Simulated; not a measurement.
# The false plateau in GW convergence: H2CClF (P2_1), part 2 of 2

Can the band sum of G0W0 be converged at a fixed screening cutoff? A test on H2CClF (P2_1).

G0W0 on PBE, plane waves, PAW; PAW set soft_1. Known limits of the many-body steps: not at the basis limit; coarse k mesh.

So far. Step 6 (107 empty bands, screening to 150 eV): The G0W0 gap on the mesh is 10.101 eV.

## Step 7: 558 empty bands, screening to 150 eV

Contents of input.yaml:

```yaml
crystal:
  lattice:
    - [5.0206, 0.0, 0.0]
    - [0.0, 4.1477, 0.0]
    - [-2.1143188253, 0.0, 6.4288463713]
  atoms:
    - { symbol: H, position: [0.2852960594, 0.3914791351, 0.1553943381] }
    - { symbol: H, position: [0.7147039406, 0.8914791351, 0.8446056619] }
    - { symbol: H, position: [0.5707653094, 0.1078566959, 0.2708502709] }
    - { symbol: H, position: [0.4292346906, 0.6078566959, 0.7291497291] }
    - { symbol: C, position: [0.3460283809, 0.1408088981, 0.1943138297] }
    - { symbol: C, position: [0.6539716191, 0.6408088981, 0.8056861703] }
    - { symbol: Cl, position: [0.1663619786, 0.0024810456, 0.3682784982] }
    - { symbol: Cl, position: [0.8336380214, 0.5024810456, 0.6317215018] }
    - { symbol: F, position: [0.264389849, 0.9578742253, 0.0148699962] }
    - { symbol: F, position: [0.735610151, 0.4578742253, 0.9851300038] }
kpoints:
  mp_grid: { grid: [2, 4, 2] }
hamiltonian:
  xc: pbe
  pseudopotentials: { kind: paw, paw: { folder: soft_1 } }
scf:
  occupations: { method: fixed }
gw:
  n_empty_bands: 558
  ecut_chi: 150
  qp_bands: [v3, c3]
  qp_kpoints: band_edges
  screening: { model: contour_deformation }
```

Started as:

```console
dft run input.yaml --threads 2 --pin off --max-ram 92160MiB --backend cuda --events-out ev --progress --plain --runs-dir out --devices 1 --max-vram 13GiB
```

Numbers of over 12 decimals in the logs are rounded to 6 here.

The program printed:

```text
GPUs: using 1 of 1 available (devices: 1).
[...]
GPU FFT provider: cuFFT
GPU libraries: cuBLAS 13.8.2, cuFFT 12.4.0, cuSOLVER 12.3.4
Crystal: 10 atoms, lattice volume = 133.874 Å³
Basis set: ecut = 420 eV, 2603 PW (Γ)
Bands: 30, of which v1, the nominal top of the filled ones, is band 20 counted from 1 (19 counted from 0)
Symmetry: 2 space group operations
[...]
k-points: 12 of 16 (time reversal used)
[...]
1    19     -1.2529   -20.8134     2.4843   -16.0130  0.8113    -3.6291    -3.5690  root
[...]
11    20     -0.6492   -21.9100     2.5128   -17.1229  0.8158    -2.9743    -2.9235  root
    11    21      5.8875    -9.3124    -4.0042   -15.2563  0.8296     7.8583     7.8272  root
    11    22      5.8875    -9.3124    -4.0042   -15.2563  0.8296     7.8583     7.8272  root
    11    23      7.1797    -7.0181    -3.7786   -12.4385  0.8480     8.8427     8.8214  root
[key lines of the parts left out:]
SCF converged after 9 iterations
Free energy (F): -4341.607932 eV
Fermi energy:    -0.643257 eV
```

It took 24 s on 1 × NVIDIA H100 80GB HBM3 (shared by 6 runs) with 2 threads of AMD EPYC 7R13 (Zen 3), shared host; peak memory 1.9 GiB; 39 s of CPU time.

The G0W0 gap on the mesh is 10.038 eV.

## Step 8: 991 empty bands, screening to 220 eV

input.yaml, as its differences from that of step 7:

```diff
@@ -24,4 +24,4 @@
 gw:
-  n_empty_bands: 558
-  ecut_chi: 150
+  n_empty_bands: 991
+  ecut_chi: 220
   qp_bands: [v3, c3]
```

The program printed:

```text
GPUs: using 1 of 1 available (devices: 1).
[...]
GPU FFT provider: cuFFT
GPU libraries: cuBLAS 13.8.2, cuFFT 12.4.0, cuSOLVER 12.3.4
Crystal: 10 atoms, lattice volume = 133.874 Å³
Basis set: ecut = 420 eV, 2603 PW (Γ)
Bands: 30, of which v1, the nominal top of the filled ones, is band 20 counted from 1 (19 counted from 0)
Symmetry: 2 space group operations
[...]
k-points: 12 of 16 (time reversal used)
[...]
1    19     -1.2529   -20.8134     2.3484   -16.0130  0.8104    -3.7736    -3.7049  root
[...]
11    20     -0.6492   -21.9100     2.3582   -17.1229  0.8148    -3.1371    -3.0781  root
    11    21      5.8875    -9.3124    -4.1278   -15.2563  0.8287     7.7305     7.7036  root
    11    22      5.8875    -9.3124    -4.1278   -15.2563  0.8287     7.7305     7.7036  root
    11    23      7.1797    -7.0181    -3.8630   -12.4385  0.8471     8.7560     8.7370  root
[key lines of the parts left out:]
SCF converged after 9 iterations
Free energy (F): -4341.607932 eV
Fermi energy:    -0.643257 eV
```

It took 38 s on 1 × NVIDIA H100 80GB HBM3 (shared by 6 runs) with 2 threads; peak memory 3.2 GiB; 64 s of CPU time.

The G0W0 gap on the mesh is 10.072 eV.

## Step 9: 303 empty bands, screening to 300 eV

input.yaml, as its differences from that of step 8:

```diff
@@ -24,4 +24,4 @@
 gw:
-  n_empty_bands: 991
-  ecut_chi: 220
+  n_empty_bands: 303
+  ecut_chi: 300
   qp_bands: [v3, c3]
```

The program printed:

```text
GPUs: using 1 of 1 available (devices: 1).
[...]
GPU FFT provider: cuFFT
GPU libraries: cuBLAS 13.8.2, cuFFT 12.4.0, cuSOLVER 12.3.4
Crystal: 10 atoms, lattice volume = 133.874 Å³
Basis set: ecut = 420 eV, 2603 PW (Γ)
Bands: 30, of which v1, the nominal top of the filled ones, is band 20 counted from 1 (19 counted from 0)
Symmetry: 2 space group operations
[...]
k-points: 12 of 16 (time reversal used)
[...]
1    19     -1.2529   -20.8134     2.5535   -16.0130  0.8110    -3.5553    -3.4998  root
[...]
11    20     -0.6492   -21.9100     2.5883   -17.1229  0.8153    -2.8948    -2.8480  root
    11    21      5.8875    -9.3124    -3.8711   -15.2563  0.8293     7.9961     7.9603  root
    11    22      5.8875    -9.3124    -3.8711   -15.2563  0.8293     7.9961     7.9603  root
    11    23      7.1797    -7.0181    -3.6574   -12.4385  0.8474     8.9674     8.9426  root
[key lines of the parts left out:]
SCF converged after 9 iterations
Free energy (F): -4341.607932 eV
Fermi energy:    -0.643257 eV
```

It took 20 s on 1 × NVIDIA H100 80GB HBM3 (shared by 6 runs) with 2 threads; peak memory 4.4 GiB; 24 s of CPU time.

The G0W0 gap on the mesh is 10.080 eV.

## Step 10: The grid

Start PBE, 2×4×2 mesh. Times are wall times on 1 × NVIDIA H100 80GB HBM3 (shared by 6 runs) with 2 threads of AMD EPYC 7R13 (Zen 3), shared host, good to a factor of about two.

```csv
cutoff (eV),plane waves at q = 0,bands summed,gap (eV),Σc valence (eV),Σc conduction (eV),time
50,111,127,10.031,3.01,-3.41,9.3 s
50,111,578,9.925,2.87,-3.65,20 s
100,309,323,10.001,2.75,-3.72,18 s
100,309,1599,9.973,2.65,-3.85,85 s
150,551,127,10.101,2.98,-3.39,9.4 s
150,551,578,10.038,2.55,-3.89,24 s
220,981,1011,10.072,2.39,-4.01,38 s
300,1577,323,10.080,2.62,-3.77,20 s
```

## Step 11: Summary of results

```json
{
 "127 bands, 50 eV": "10.031 eV",
 "578 bands, 50 eV": "9.925 eV",
 "323 bands, 100 eV": "10.001 eV",
 "1599 bands, 100 eV": "9.973 eV",
 "127 bands, 150 eV": "10.101 eV",
 "578 bands, 150 eV": "10.038 eV",
 "1011 bands, 220 eV": "10.072 eV",
 "323 bands, 300 eV": "10.080 eV",
 "estimated limit along the diagonal": "10.12 eV",
 "mesh and start": "2×4×2, PBE"
}
```

At 50 eV, going from 127 to 578 bands moves the gap by −0.11 eV. At 100 eV, going from 323 to 1599 bands moves the gap by −0.03 eV. At 150 eV, going from 127 to 578 bands moves the gap by −0.06 eV. At 127 bands, raising the cutoff from 50 to 150 eV moves it by +0.07 eV. At 578 bands, raising the cutoff from 50 to 150 eV moves it by +0.11 eV. At 323 bands, raising the cutoff from 100 to 300 eV moves it by +0.08 eV. Along the diagonal, where both rise together, the two highest rungs point to 10.12 eV. Gaps are over the mesh's points; an edge off the mesh would be missed. A low cutoff hides what high bands add, so a band series at one cutoff can look settled before the gap is. The 2×4×2 mesh is coarse for this cell (its supercell is 10 Å along the shortest edge). The RPA ε∞ on it, from the PBE start, is 2.01, 2.02 and 2.35; such meshes misread the long-range screening, most where the gap is narrow.

[Paths, hosts, dates, memory and timing lines, banners, echoed tables and standing remarks are left out of the program output.]

[Logs are printed without paths, hosts, clocks, repeated set-up lines and the standing remarks that a program may print on its own settings, such as how far it seeks lower states.]

[Runs of the session that timed out or met a known fault of the program may be left out.]

[Cells called generated may have been cut or substituted from an entry of the Crystallography Open Database or the Materials Project.]

[Hosts, paths, dates, database ids (printed as entryN), source tags and the programs' standing remarks are cut or masked in the printed files.]
